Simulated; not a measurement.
## V_C (−2) in a 54-atom cell of SiC (F-43m)

How does the lattice of SiC (F-43m) respond to V_C at charge −2, and which states lie at the filling edge? The model is a cell of 54 host atoms with 1 C taken out.

Calculated with an electronic-structure code; plane-wave PAW DFT, r2SCAN; relaxation and single points of a defect supercell at fixed charge in a uniform background.

## Step 1: The structure

The cell holds 53 atoms: 27 Si and 26 C. Cell: a = 9.242 Å, b = 9.242 Å, c = 9.242 Å, α = 60.0°, β = 60.0°, γ = 60.0°. It derives from SiC (space group F-43m). Nearest the centre at fractional (0.417, 0.417, 0.417): Si28 at 1.89 Å, Si32 at 1.89 Å, Si44 at 1.89 Å, Si27 at 1.89 Å, C45 at 3.08 Å, C33 at 3.08 Å, C43 at 3.08 Å, C16 at 3.08 Å. The cell carries charge −2.

Screening for the image-charge correction: ε∞ = 7.06, ε0 = 10.43, computed on the host (DFPT, PBEsol, on the r2SCAN cell), and a cell off the functional's own equilibrium shifts the ionic part.

The cell's shortest repeat is 9.2 Å.

The total moment is held at 2 μB.

## Step 2: Geometry, r2SCAN

Random displacements of about 0.05 Å break the site symmetry at the start, so that the relaxation can reach a distorted minimum if there is one. Forces are taken on a 2×2×2 shifted mesh. The cell holds 2 electrons more than the neutral one, with a uniform background that keeps it neutral on the whole. The moment is locked at 2 μB to get this spin state; other moments, where tried, are runs of their own.

The input, qm2_M2.relax/input.yaml:

```yaml
crystal:
  lattice:
    - [0.0, 6.53488873, 6.53488873]
    - [6.53488873, 0.0, 6.53488873]
    - [6.53488873, 6.53488873, 0.0]
  atoms:
    - { symbol: Si, position: [0.0, 0.0, 0.0] }
    - { symbol: C, position: [0.08333333, 0.08333333, 0.08333333] }
    - { symbol: Si, position: [0.0, 0.0, 0.33333333] }
    - { symbol: C, position: [0.08333333, 0.08333333, 0.41666667] }
    - { symbol: Si, position: [0.0, 0.0, 0.66666667] }
    - { symbol: C, position: [0.08333333, 0.08333333, 0.75] }
    - { symbol: Si, position: [0.0, 0.33333333, 0.0] }
    - { symbol: C, position: [0.08333333, 0.41666667, 0.08333333] }
    - { symbol: Si, position: [0.0, 0.33333333, 0.33333333] }
    - { symbol: C, position: [0.08333333, 0.41666667, 0.41666667] }
    - { symbol: Si, position: [0.0, 0.33333333, 0.66666667] }
    - { symbol: C, position: [0.08333333, 0.41666667, 0.75] }
    - { symbol: Si, position: [0.0, 0.66666667, 0.0] }
    - { symbol: C, position: [0.08333333, 0.75, 0.08333333] }
    - { symbol: Si, position: [0.0, 0.66666667, 0.33333333] }
    - { symbol: C, position: [0.08333333, 0.75, 0.41666667] }
    - { symbol: Si, position: [0.0, 0.66666667, 0.66666667] }
    - { symbol: C, position: [0.08333333, 0.75, 0.75] }
    - { symbol: Si, position: [0.33333333, 0.0, 0.0] }
    - { symbol: C, position: [0.41666667, 0.08333333, 0.08333333] }
    - { symbol: Si, position: [0.33333333, 0.0, 0.33333333] }
    - { symbol: C, position: [0.41666667, 0.08333333, 0.41666667] }
    - { symbol: Si, position: [0.33333333, 0.0, 0.66666667] }
    - { symbol: C, position: [0.41666667, 0.08333333, 0.75] }
    - { symbol: Si, position: [0.33333333, 0.33333333, 0.0] }
    - { symbol: C, position: [0.41666667, 0.41666667, 0.08333333] }
    - { symbol: Si, position: [0.33333333, 0.33333333, 0.33333333] }
    - { symbol: Si, position: [0.33333333, 0.33333333, 0.66666667] }
    - { symbol: C, position: [0.41666667, 0.41666667, 0.75] }
    - { symbol: Si, position: [0.33333333, 0.66666667, 0.0] }
    - { symbol: C, position: [0.41666667, 0.75, 0.08333333] }
    - { symbol: Si, position: [0.33333333, 0.66666667, 0.33333333] }
    - { symbol: C, position: [0.41666667, 0.75, 0.41666667] }
    - { symbol: Si, position: [0.33333333, 0.66666667, 0.66666667] }
    - { symbol: C, position: [0.41666667, 0.75, 0.75] }
    - { symbol: Si, position: [0.66666667, 0.0, 0.0] }
    - { symbol: C, position: [0.75, 0.08333333, 0.08333333] }
    - { symbol: Si, position: [0.66666667, 0.0, 0.33333333] }
    - { symbol: C, position: [0.75, 0.08333333, 0.41666667] }
    - { symbol: Si, position: [0.66666667, 0.0, 0.66666667] }
    - { symbol: C, position: [0.75, 0.08333333, 0.75] }
    - { symbol: Si, position: [0.66666667, 0.33333333, 0.0] }
    - { symbol: C, position: [0.75, 0.41666667, 0.08333333] }
    - { symbol: Si, position: [0.66666667, 0.33333333, 0.33333333] }
    - { symbol: C, position: [0.75, 0.41666667, 0.41666667] }
    - { symbol: Si, position: [0.66666667, 0.33333333, 0.66666667] }
    - { symbol: C, position: [0.75, 0.41666667, 0.75] }
    - { symbol: Si, position: [0.66666667, 0.66666667, 0.0] }
    - { symbol: C, position: [0.75, 0.75, 0.08333333] }
    - { symbol: Si, position: [0.66666667, 0.66666667, 0.33333333] }
    - { symbol: C, position: [0.75, 0.75, 0.41666667] }
    - { symbol: Si, position: [0.66666667, 0.66666667, 0.66666667] }
    - { symbol: C, position: [0.75, 0.75, 0.75] }
  host:
    repeats: [3, 3, 3]
    atoms:
      - { symbol: Si, position: [0.0, 0.0, 0.0] }
      - { symbol: C, position: [0.25, 0.25, 0.25] }
total_charge: -2
basis:
  ecutwfc: 500
  xc_grid: 2
hamiltonian:
  xc: r2scan
  pseudopotentials: { kind: paw, paw: { folder: soft_1 } }
kpoints:
  mp_grid: { grid: [2, 2, 2], shift: [0.5, 0.5, 0.5] }
magnetization:
  spin_polarized: true
  initial_magnetization: 2
  spin_locking: { lock_magnetization: hard }
scf:
  occupations: { method: fixed }
  max_iter: 100
output:
  forces: true
  charged_corrections:
    epsilon: 7.06
    static_epsilon: 10.43
    defect_position: [0.416667, 0.416667, 0.416667]
relax:
  f_tol: 0.02
  max_steps: 80
  random_displacement: { amplitude: 0.05, seed: 211 }
checkpoint:
  write: "../qm2_M2.relax.run"
  compress: false
  write_wavefunctions: true
  write_every: 100000
```

Launch:

```sh
$ dft run input.yaml --threads 4 --pin off --max-ram 7536MiB --backend cpu --events-out ev --progress --plain --runs-dir out
```

Numbers of over 12 decimals in the logs are rounded to 6 here.

The program printed:

```text
[... repeated set-up lines and file paths are left out, and long positions are rounded to six places ...]
Warning: This run holds its total moment fixed (magnetization.spin_locking.lock_magnetization: hard) and mixes its density by anderson or broyden (scf.mixing.algorithm, typed or taken by auto). [...]
Engine: dft, x86_64-unknown-linux-gnu
Pseudopotentials: kind: paw
Pseudopotential: Si, paw, valence charge 4, recommended cutoff 500 eV (meta_gga), soft_1/Si.paw
Pseudopotential: C, paw, valence charge 4, recommended cutoff 500 eV (meta_gga), soft_1/C.paw
Functional definition: r2SCAN
  parameter k0 = 0.174
  parameter k1 = 0.065
  parameter a1 = 4.9479
  exchange = r2scan_x(k0 = k0, k1 = k1, a1 = a1)
  correlation = r2scan_c
Crystal: 53 atoms, lattice volume = 558.142 Å³
Basis set: ecut = 500 eV, 14163 PW (Γ), exchange–correlation on 144×144×144 points (8 copies of the dense FFT grid, shifted against one another)
Bands: 161, of which v1, the nominal top of the filled ones, is band 107 counted from 1 (106 counted from 0)
Symmetry: 1 space group operations
k-points: 4 of 8 (time reversal used)
Non-local potential: Si, projectors of the file, l = 0: 2, l = 1: 2, l = 2: 1
Non-local potential: C, projectors of the file, l = 0: 2, l = 1: 2, l = 2: 1
PAW form: soft (Blöchl's): semilocal exchange-correlation on the pseudo side does not see the compensation charge
PAW frozen core: Si, regenerated for the run's functional (the file was generated under x = pbe(κ = 0.804, μ = 0.219515), c = pbe(β = 0.066725))
PAW frozen core: C, regenerated for the run's functional (the file was generated under x = pbe(κ = 0.804, μ = 0.219515), c = pbe(β = 0.066725))
PAW one-centre angular grid: Si, 302 points (default); XC on 160 Gauss nodes
PAW one-centre angular grid: C, 302 points (default); XC on 219 of its mesh's 2255 points in the sphere
Initial density: superposition of atomic densities (chi_scale 0.1, normalization cell)
Starting moments: Σ|m| = 2 μB on 53 of 53 sites
Initial wavefunctions: pseudopotential atomic-orbital guess
Functional: x = r2scan, c = r2scan; τ floored in thin density (d = 2e-4 eV/Å³)
SCF iter   1: F=—  HF=-23816.391054 eV  |F-HF|=—  |Δ(HF+E_count)|=         —  Δρ=6.93e-2 (↑6.74e-2 ↓6.93e-2)  dr2=1.30e2  dr2_τ=3.57e0  dr2_m=4.73e-2  M=2.000 μB ∫|m|=2.000 μB  β_m=1.20  ethr=3.10e-3  ⟨swp⟩=5.0  Hψ=4526  notcnv=0  defer=394
preconditioner: auto → Resta (q_TF=auto, 2.325 Å⁻¹)  ε∞=3.9  [insulator: Δε(μ)=0.145 eV  Ē_g=13.492 eV  n_scr=112 (ndim 8)  ℏωp=23.0 eV  f_vac=0.000  ε∞_Penn≈3.9]
spin=Collinear: Resta preconditioning applied to the charge; magnetization (m = ρ↑ − ρ↓) channel mixes plain (no charge-response kernel on spin).
SCF iter   2: F=—  HF=-23791.766780 eV  |F-HF|=—  |Δ(HF+E_count)|=    2.46e1  Δρ=4.00e-2 (↑4.00e-2 ↓3.98e-2)  dr2=4.23e1  dr2_τ=1.71e-1  dr2_m=8.52e-3  M=2.000 μB ∫|m|=2.070 μB  β_m=1.20  ethr=3.10e-3  ⟨swp⟩=3.0  Hψ=2284  notcnv=0  defer=405  κ⁻¹=1.0e0(r=1)
SCF iter   3: F=—  HF=-23783.887717 eV  |F-HF|=—  |Δ(HF+E_count)|=    7.88e0  Δρ=1.54e-2 (↑1.54e-2 ↓1.53e-2)  dr2=3.68e0  dr2_τ=1.59e-2  dr2_m=7.42e-4  M=2.000 μB ∫|m|=2.359 μB  β_m=1.20  ethr=3.10e-3  ⟨swp⟩=3.0  Hψ=2112  notcnv=0  defer=407  κ⁻¹=6.2e-2(r=2)
SCF iter   4: F=—  HF=-23784.210072 eV  |F-HF|=—  |Δ(HF+E_count)|=   3.22e-1  Δρ=1.01e-2 (↑1.01e-2 ↓1.01e-2)  dr2=1.33e0  dr2_τ=6.88e-3  dr2_m=2.44e-4  M=2.000 μB ∫|m|=2.473 μB  β_m=1.20  ethr=1.72e-3  ⟨swp⟩=2.9  Hψ=1874  notcnv=0  defer=414  κ⁻¹=4.0e-3(r=3)
SCF iter   5: F=—  HF=-23784.450171 eV  |F-HF|=—  |Δ(HF+E_count)|=   2.40e-1  Δρ=1.35e-3 (↑1.35e-3 ↓1.24e-3)  dr2=6.24e-2  dr2_τ=3.19e-4  dr2_m=3.33e-4  M=2.000 μB ∫|m|=2.513 μB  β_m=1.20  ethr=6.21e-4  ⟨swp⟩=3.5  Hψ=1797  notcnv=0  defer=409  κ⁻¹=7.7e-5(r=4)
SCF iter   6: F=—  HF=-23784.448879 eV  |F-HF|=—  |Δ(HF+E_count)|=   1.29e-3  Δρ=7.94e-4 (↑7.94e-4 ↓7.84e-4)  dr2=1.13e-2  dr2_τ=1.03e-4  dr2_m=1.13e-4  M=2.000 μB ∫|m|=2.491 μB  β_m=1.20  ethr=2.92e-5  ⟨swp⟩=3.0  Hψ=1696  notcnv=0  defer=416  κ⁻¹=7.0e-5(r=5)
SCF iter   7: F=—  HF=-23784.452706 eV  |F-HF|=—  |Δ(HF+E_count)|=   3.83e-3  Δρ=4.47e-4 (↑4.47e-4 ↓4.28e-4)  dr2=3.24e-3  dr2_τ=1.48e-5  dr2_m=3.14e-5  M=2.000 μB ∫|m|=2.500 μB  β_m=1.20  ethr=5.29e-6  ⟨swp⟩=3.0  Hψ=1868  notcnv=0  defer=416  κ⁻¹=8.6e-6(r=6)
SCF iter   8: F=—  HF=-23784.453267 eV  |F-HF|=—  |Δ(HF+E_count)|=   5.61e-4  Δρ=1.86e-4 (↑1.79e-4 ↓1.86e-4)  dr2=6.97e-4  dr2_τ=2.54e-6  dr2_m=4.13e-6  M=2.000 μB ∫|m|=2.516 μB  β_m=1.20  ethr=1.51e-6  ⟨swp⟩=2.4  Hψ=1768  notcnv=0  defer=416  κ⁻¹=1.9e-6(r=7)
SCF iter   9: F=—  HF=-23784.453462 eV  |F-HF|=—  |Δ(HF+E_count)|=   1.95e-4  Δρ=6.10e-5 (↑5.72e-5 ↓6.10e-5)  dr2=6.44e-5  dr2_τ=3.15e-7  dr2_m=8.99e-7  M=2.000 μB ∫|m|=2.520 μB  β_m=1.20  ethr=3.26e-7  ⟨swp⟩=2.5  Hψ=1665  notcnv=0  defer=416  κ⁻¹=5.9e-7(r=8)
SCF iter  10: F=—  HF=-23784.453491 eV  |F-HF|=—  |Δ(HF+E_count)|=   2.97e-5  Δρ=1.88e-5 (↑1.88e-5 ↓1.87e-5)  dr2=5.87e-6  dr2_τ=2.94e-8  dr2_m=2.40e-7  M=2.000 μB ∫|m|=2.517 μB  β_m=1.20  ethr=4.67e-9  ⟨swp⟩=3.0  Hψ=4486  notcnv=0  κ⁻¹=1.9e-7(r=8)
SCF iter  11: F=-23784.453491 eV  HF=-23784.453492 eV  |F-HF|=6.82e-7  |Δ(HF+E_count)|=   1.60e-7  Δρ=1.07e-5 (↑1.07e-5 ↓1.05e-5)  dr2=1.67e-6  dr2_τ=1.09e-8  dr2_m=3.91e-8  M=2.000 μB ∫|m|=2.516 μB  ethr=2.74e-9  ⟨swp⟩=4.0  Hψ=3158  notcnv=0
SCF 1 converged in 11 iterations: F = -23784.453491 eV  dr2 = 1.67e-6
  greatest PAW one-centre occupation: 0.670 electrons in one spin orbital (limit 2), on the C atom at site 44 (counted from 0), in its partial waves of l = 0
relax step   1: F+E_penalty+E_count = -23784.45349087 eV  Δ(F+E_penalty+E_count) = +0.000e0 eV  max|allowed force component| = 2.013e0 eV/Å  Δτ_max = 0.0000 Å  (11 SCF iters, dr2 threshold 1.00e-5 eV, accepted)
[... the SCF cycles and remarks between the steps are left out from here to the last step ...]
relax step   2: F+E_penalty+E_count = -23785.85072773 eV  Δ(F+E_penalty+E_count) = -1.397e0 eV  max|allowed force component| = 1.285e0 eV/Å  Δτ_max = 0.0752 Å  (7 SCF iters, dr2 threshold 1.00e-4 eV, accepted)
relax step   3: F+E_penalty+E_count = -23786.38249068 eV  Δ(F+E_penalty+E_count) = -5.318e-1 eV  max|allowed force component| = 3.146e-1 eV/Å  Δτ_max = 0.0674 Å  (8 SCF iters, dr2 threshold 1.00e-4 eV, accepted)
relax step   4: F+E_penalty+E_count = -23786.42613321 eV  Δ(F+E_penalty+E_count) = -4.364e-2 eV  max|allowed force component| = 1.725e-1 eV/Å  Δτ_max = 0.0345 Å  (9 SCF iters, dr2 threshold 6.18e-6 eV, accepted)
[...]
SCF iter   2: F=—  HF=-23786.498842 eV  |F-HF|=—  |Δ(HF+E_count)|=   2.50e-5  Δρ=8.29e-5 (↑8.02e-5 ↓8.29e-5)  dr2=1.63e-4  dr2_τ=1.95e-7  dr2_m=1.02e-7  M=2.000 μB ∫|m|=2.097 μB  β_m=1.20  ethr=1.79e-7  ⟨swp⟩=2.5  Hψ=1999  notcnv=0  defer=412  κ⁻¹=1.0e0(r=1)
SCF iter   3: F=—  HF=-23786.498824 eV  |F-HF|=—  |Δ(HF+E_count)|=   1.81e-5  Δρ=3.80e-5 (↑3.78e-5 ↓3.80e-5)  dr2=2.93e-5  dr2_τ=6.51e-8  dr2_m=4.24e-8  M=2.000 μB ∫|m|=2.097 μB  β_m=1.20  ethr=7.63e-8  ⟨swp⟩=2.6  Hψ=1493  notcnv=0  defer=376  κ⁻¹=1.5e-1(r=2)
SCF iter   4: F=—  HF=-23786.498595 eV  |F-HF|=—  |Δ(HF+E_count)|=   2.29e-4  Δρ=1.73e-5 (↑1.73e-5 ↓1.72e-5)  dr2=7.69e-6  dr2_τ=1.51e-8  dr2_m=9.15e-9  M=2.000 μB ∫|m|=2.097 μB  β_m=1.20  ethr=1.37e-8  ⟨swp⟩=2.2  Hψ=1600  notcnv=0  defer=376  κ⁻¹=9.0e-3(r=3)
SCF iter   5: F=—  HF=-23786.498595 eV  |F-HF|=—  |Δ(HF+E_count)|=   7.29e-8  Δρ=5.26e-6 (↑4.87e-6 ↓5.26e-6)  dr2=4.25e-7  dr2_τ=2.22e-9  dr2_m=2.00e-8  M=2.000 μB ∫|m|=2.097 μB  β_m=1.20  ethr=3.59e-9  ⟨swp⟩=2.0  Hψ=1582  notcnv=0  defer=376  κ⁻¹=6.3e-4(r=4)
SCF iter   6: F=—  HF=-23786.498595 eV  |F-HF|=—  |Δ(HF+E_count)|=   2.22e-7  Δρ=2.72e-6 (↑2.72e-6 ↓2.64e-6)  dr2=1.59e-7  dr2_τ=5.01e-10  dr2_m=7.80e-10  M=2.000 μB ∫|m|=2.097 μB  β_m=1.20  ethr=4.67e-11  ⟨swp⟩=5.0  Hψ=4013  notcnv=0  κ⁻¹=2.5e-4(r=5)
SCF iter   7: F=—  HF=-23786.498595 eV  |F-HF|=—  |Δ(HF+E_count)|=   8.43e-9  Δρ=1.21e-6 (↑1.15e-6 ↓1.21e-6)  dr2=2.22e-8  dr2_τ=1.51e-10  dr2_m=1.47e-9  M=2.000 μB ∫|m|=2.097 μB  β_m=1.20  ethr=4.67e-11  ⟨swp⟩=4.0  Hψ=3680  notcnv=0  κ⁻¹=1.2e-4(r=6)
SCF iter   8: F=-23786.498595 eV  HF=-23786.498595 eV  |F-HF|=1.04e-9  |Δ(HF+E_count)|=   2.09e-8  Δρ=5.06e-7 (↑5.06e-7 ↓4.53e-7)  dr2=4.19e-9  dr2_τ=1.99e-11  dr2_m=1.49e-10  M=2.000 μB ∫|m|=2.097 μB  ethr=1.04e-11  ⟨swp⟩=4.0  Hψ=3329  notcnv=0
SCF 13 converged in 8 iterations: F = -23786.498595 eV  dr2 = 4.19e-9
relax step  13: F+E_penalty+E_count = -23786.49859501 eV  Δ(F+E_penalty+E_count) = -4.998e-4 eV  max|allowed force component| = 1.193e-2 eV/Å  Δτ_max = 0.0032 Å  (8 SCF iters, accepted)
NSCF: frozen V_eff on 4 k-points
the band table was solved once a step of the walk had ended and its energy, with any forces and stress, was formed, with the checks that follow a solve (7557 applications of the Hamiltonian). They found nothing against the state; [...]
iter 1 solved again at ethr=1.96e-12 eV; its pass at ethr=3.10e-3 eV (dr2=4.20e-9 eV) is discarded
SCF iter   1: F=—  HF=-23786.498595 eV  |F-HF|=—  |Δ(HF+E_count)|=         —  Δρ=5.06e-7 (↑5.06e-7 ↓4.53e-7)  dr2=4.20e-9  dr2_τ=2.00e-11  dr2_m=1.50e-10  M=2.000 μB ∫|m|=2.097 μB  β_m=1.20  ethr=1.96e-12  ⟨swp⟩=2.5  Hψ=4492  notcnv=0
SCF iter   2: F=-23786.498595 eV  HF=-23786.498595 eV  |F-HF|=6.08e-10  |Δ(HF+E_count)|=   1.39e-9  Δρ=3.53e-7 (↑3.53e-7 ↓3.31e-7)  dr2=2.28e-9  dr2_τ=9.37e-12  dr2_m=1.73e-11  M=2.000 μB ∫|m|=2.097 μB  ethr=1.96e-12  ⟨swp⟩=3.0  Hψ=2294  notcnv=0
SCF 14 converged in 2 iterations: F = -23786.498595 eV  dr2 = 2.28e-9
NSCF: frozen V_eff on 4 k-points
the band table was solved once a step of the walk had ended and its energy, with any forces and stress, was formed, with the checks that follow a solve (4801 applications of the Hamiltonian). They found nothing against the state; [...]
SCF converged after 2 iterations
Stability not checked: this state was not tested for a lower state beside it, because the mixer in use, unlike msr1, does not test its closes by its own steps (another_mixer; see scf.mixing.algorithm and scf.lower_state_search)
Magnetization: 2.0000 μB (108.0000 up, 106.0000 down)
Absolute magnetization: 2.1002 μB (∫|ρ↑−ρ↓|, with the PAW one-centre terms)
Spin contamination: 0.0231 ħ² per cell (⟨S²⟩ above its minimum at these occupations)
Per-site moments (μB) at R_I (Å): [(0.000398071, 0.777919), (-0.000777454, 0.777919), (0.00408794, 0.770029), [... 50 left out ...]
Free energy (F): -23786.498595 eV
Harris-Foulkes:  -23786.498595 eV  (|F-HF|=6.08e-10)
Internal energy: -23786.498595 eV  (E = F + TS)
E sigma→0 (E₀):  -23786.498595 eV
Fermi energy:    11.366490 (↑ 11.372454, ↓ 11.199405) eV
--- Per-component energies (eV) ---
  E_band       = 674.377096
  E_kinetic    = 3544.597769
  E_local      = -2543.243375  (includes V_loc(G=0)·N_el)
  E_nonlocal   = 1171.132508
  E_hartree    = 870.828212
  E_xc         = -2708.178009
  E_vxc        = -3140.248808  (∫ρ·V_xc dr)
  E_paw        = -16636.726296  (= ΣΔE_a)
  E_vpaw       = -245.776712  (= ΣTr[D̂ρ^β])
  E_aug_tail   = 0.000397  (compensation charges beyond the density's cutoff)
  E_vtau       = 146.258988  (kinetic-family band-sum trace: ∫τ·v_τ [+ j·A + Jᵃ·Aᵃ] dr)
  E_ewald      = -7482.201985
  E_core_change = -2.707815  (= ΣΔE_core)
  E_smearing   = -0.000000  (= −TS)
  E_closure    = 0.000000  (closes the sum)
  E_deformation_potential = -35.718112  (in the stress; not in F)
  Σ components = -23786.498595   (vs F -23786.498595, Δ=0.00e0)
--- Forces (eV/Å), atoms counted from 1 ---
  atom   1  Si    -0.00293065    -0.00414480    -0.00457440
  atom   2  C      0.00088829    -0.00066378     0.00024718
  [... 9 atoms left out ...]
  atom  12  C      0.00331493    -0.00058151    -0.00127741
  [... 3 atoms left out ...]
  atom  16  C      0.00327896    -0.00190957    -0.00111071
  [... 10 atoms left out ...]
  atom  27  Si     0.00183829    -0.01196487    -0.00872279
  atom  28  Si    -0.00321451    -0.00114510     0.00580859
  atom  29  C      0.00161320     0.00095137     0.00203372
  [... 2 atoms left out ...]
  atom  32  Si    -0.00356802     0.00421901    -0.00143884
  atom  33  C      0.00182839     0.00210506     0.00120085
  [... 5 atoms left out ...]
  atom  39  C     -0.00196862    -0.00002328     0.00048065
  [... 4 atoms left out ...]
  atom  44  Si     0.00927500     0.00629195     0.00605448
  atom  45  C      0.00114213     0.00063730     0.00133225
  [... 8 atoms left out ...]
  max |Σ_I F_I| component: 2.58e-3 eV/Å
--- Charged-cell corrections in eV (Makov–Payne, q = -2.000 e, ε = 10.430) ---
  F (periodic)     = -23786.498595  (uncorrected; the corrections below are reported, never added to it)
  E_corr1          = +0.968625  (monopole, q²α_M/2εL)
  F Makov-Payne    = -23785.529970  (F + E_corr1; no measured alignment; for a localised charge, not one spread in a band: unchecked)
  no potential alignment in this run, which stands beside a crystal: run the host's input off dft write-host-input, and read the two finished runs by dft place-levels (neither reads a slab, a wire or a sheet, whose cell leaves a vacuum)
--- Band table (eV; the first three rows and the last of 8) ---
  k-point 0 ↑: bands = ["-6.8218", "-5.7330", "-5.0763", "-5.0666", [... 153 left out ...] "17.7353", "17.7471", "18.0492", "18.2047"]
  k-point 1 ↑: bands = ["-6.4674", "-6.0773", "-5.7351", "-5.3951", [... 153 left out ...] "17.7694", "17.8322", "17.8619", "18.0176"]
  [... further k-points left out ...]
--- Relaxed structure (13 steps of the walk, 12 accepted, 0 SCFs on fresh bases) ---
  F+E_penalty+E_count = -23786.49859501 eV   max|allowed force component| = 1.193e-2 eV/Å
  atoms:
    - { symbol: Si, position: [0.000854, 0.000221, 0.000127] }
    - { symbol: C, position: [0.083768, 0.083723, 0.083631] }
    [... 9 atoms left out ...]
    - { symbol: C, position: [0.080268, 0.418305, 0.752138] }
    [... 3 atoms left out ...]
    - { symbol: C, position: [0.080267, 0.752232, 0.418216] }
    [... 10 atoms left out ...]
    - { symbol: Si, position: [0.355681, 0.336120, 0.336056] }
    - { symbol: Si, position: [0.333957, 0.348099, 0.648519] }
    - { symbol: C, position: [0.416080, 0.417773, 0.751773] }
    [... 2 atoms left out ...]
    - { symbol: Si, position: [0.333957, 0.648609, 0.348015] }
    - { symbol: C, position: [0.416081, 0.751866, 0.417677] }
    [... 5 atoms left out ...]
    - { symbol: C, position: [0.752526, 0.079530, 0.417054] }
    [... 4 atoms left out ...]
    - { symbol: Si, position: [0.645776, 0.333020, 0.332929] }
    - { symbol: C, position: [0.747174, 0.415289, 0.415195] }
    [... 8 atoms left out ...]
```

Wall time 15 min (4 threads of Intel Xeon Platinum 8175M at 2.50GHz (Skylake/Cascade Lake), shared host); peak memory 3.3 GiB; 57 min of CPU time.

The steps of the relaxation:

```csv
step,energy less that of the first step (eV),largest force component (eV/Å)
1,0.0000,2.0133
2,-1.3972,1.2848
3,-1.9290,0.3146
4,-1.9726,0.1725
5,-1.9802,0.1461
6,-1.9865,0.0937
7,-1.9940,0.1596
8,-2.0122,0.2007
9,-2.0309,0.1673
10,-2.0219,0.2220
11,-2.0442,0.0481
12,-2.0446,0.0438
13,-2.0451,0.0119
```

Relaxation step 10 was tried and not accepted.

The atoms that moved most (Å, from the sites as typed, ahead of the random displacement, the mean shift of all atoms taken out):

```csv
atom,dx,dy,dz,length
Si27,0.034,0.162,0.162,0.231
Si44,-0.006,-0.141,-0.141,0.200
Si32,-0.024,0.098,-0.117,0.154
Si28,-0.024,-0.117,0.098,0.154
C45,-0.020,-0.030,-0.030,0.047
C10,-0.012,0.026,0.026,0.039
C43,-0.024,-0.011,0.017,0.031
C39,-0.024,0.017,-0.011,0.031
```

The largest force component ends at 0.0119 eV/Å, within the tolerance of 0.02 eV/Å. The energy fell by 2.05 eV, counted from the randomly displaced start.

Neighbours of the ideal centre at the end:

```csv
atom,distance (Å)
Si27,1.680
Si44,1.733
Si28,1.751
Si32,1.752
C10,3.041
C45,3.041
C24,3.063
C31,3.064
C22,3.093
C26,3.093
C29,3.099
C33,3.100
C12,3.105
C16,3.105
C39,3.110
C43,3.110
```

[end of part 1 of 2]

[Logs are printed without paths, hosts, clocks, repeated set-up lines and the standing remarks that a program may print on its own settings, such as how far it seeks lower states.]

[Hosts, paths, dates, database ids (printed as entryN), source tags and the programs' standing remarks are cut or masked in the printed files.]

[A defect's name tells the site on which it was built; relaxed atoms can leave that site.]

[For some hosts the program warned that the k-mesh of the response run may be too coarse for force constants and the static dielectric constant; such warnings are not shown here.]
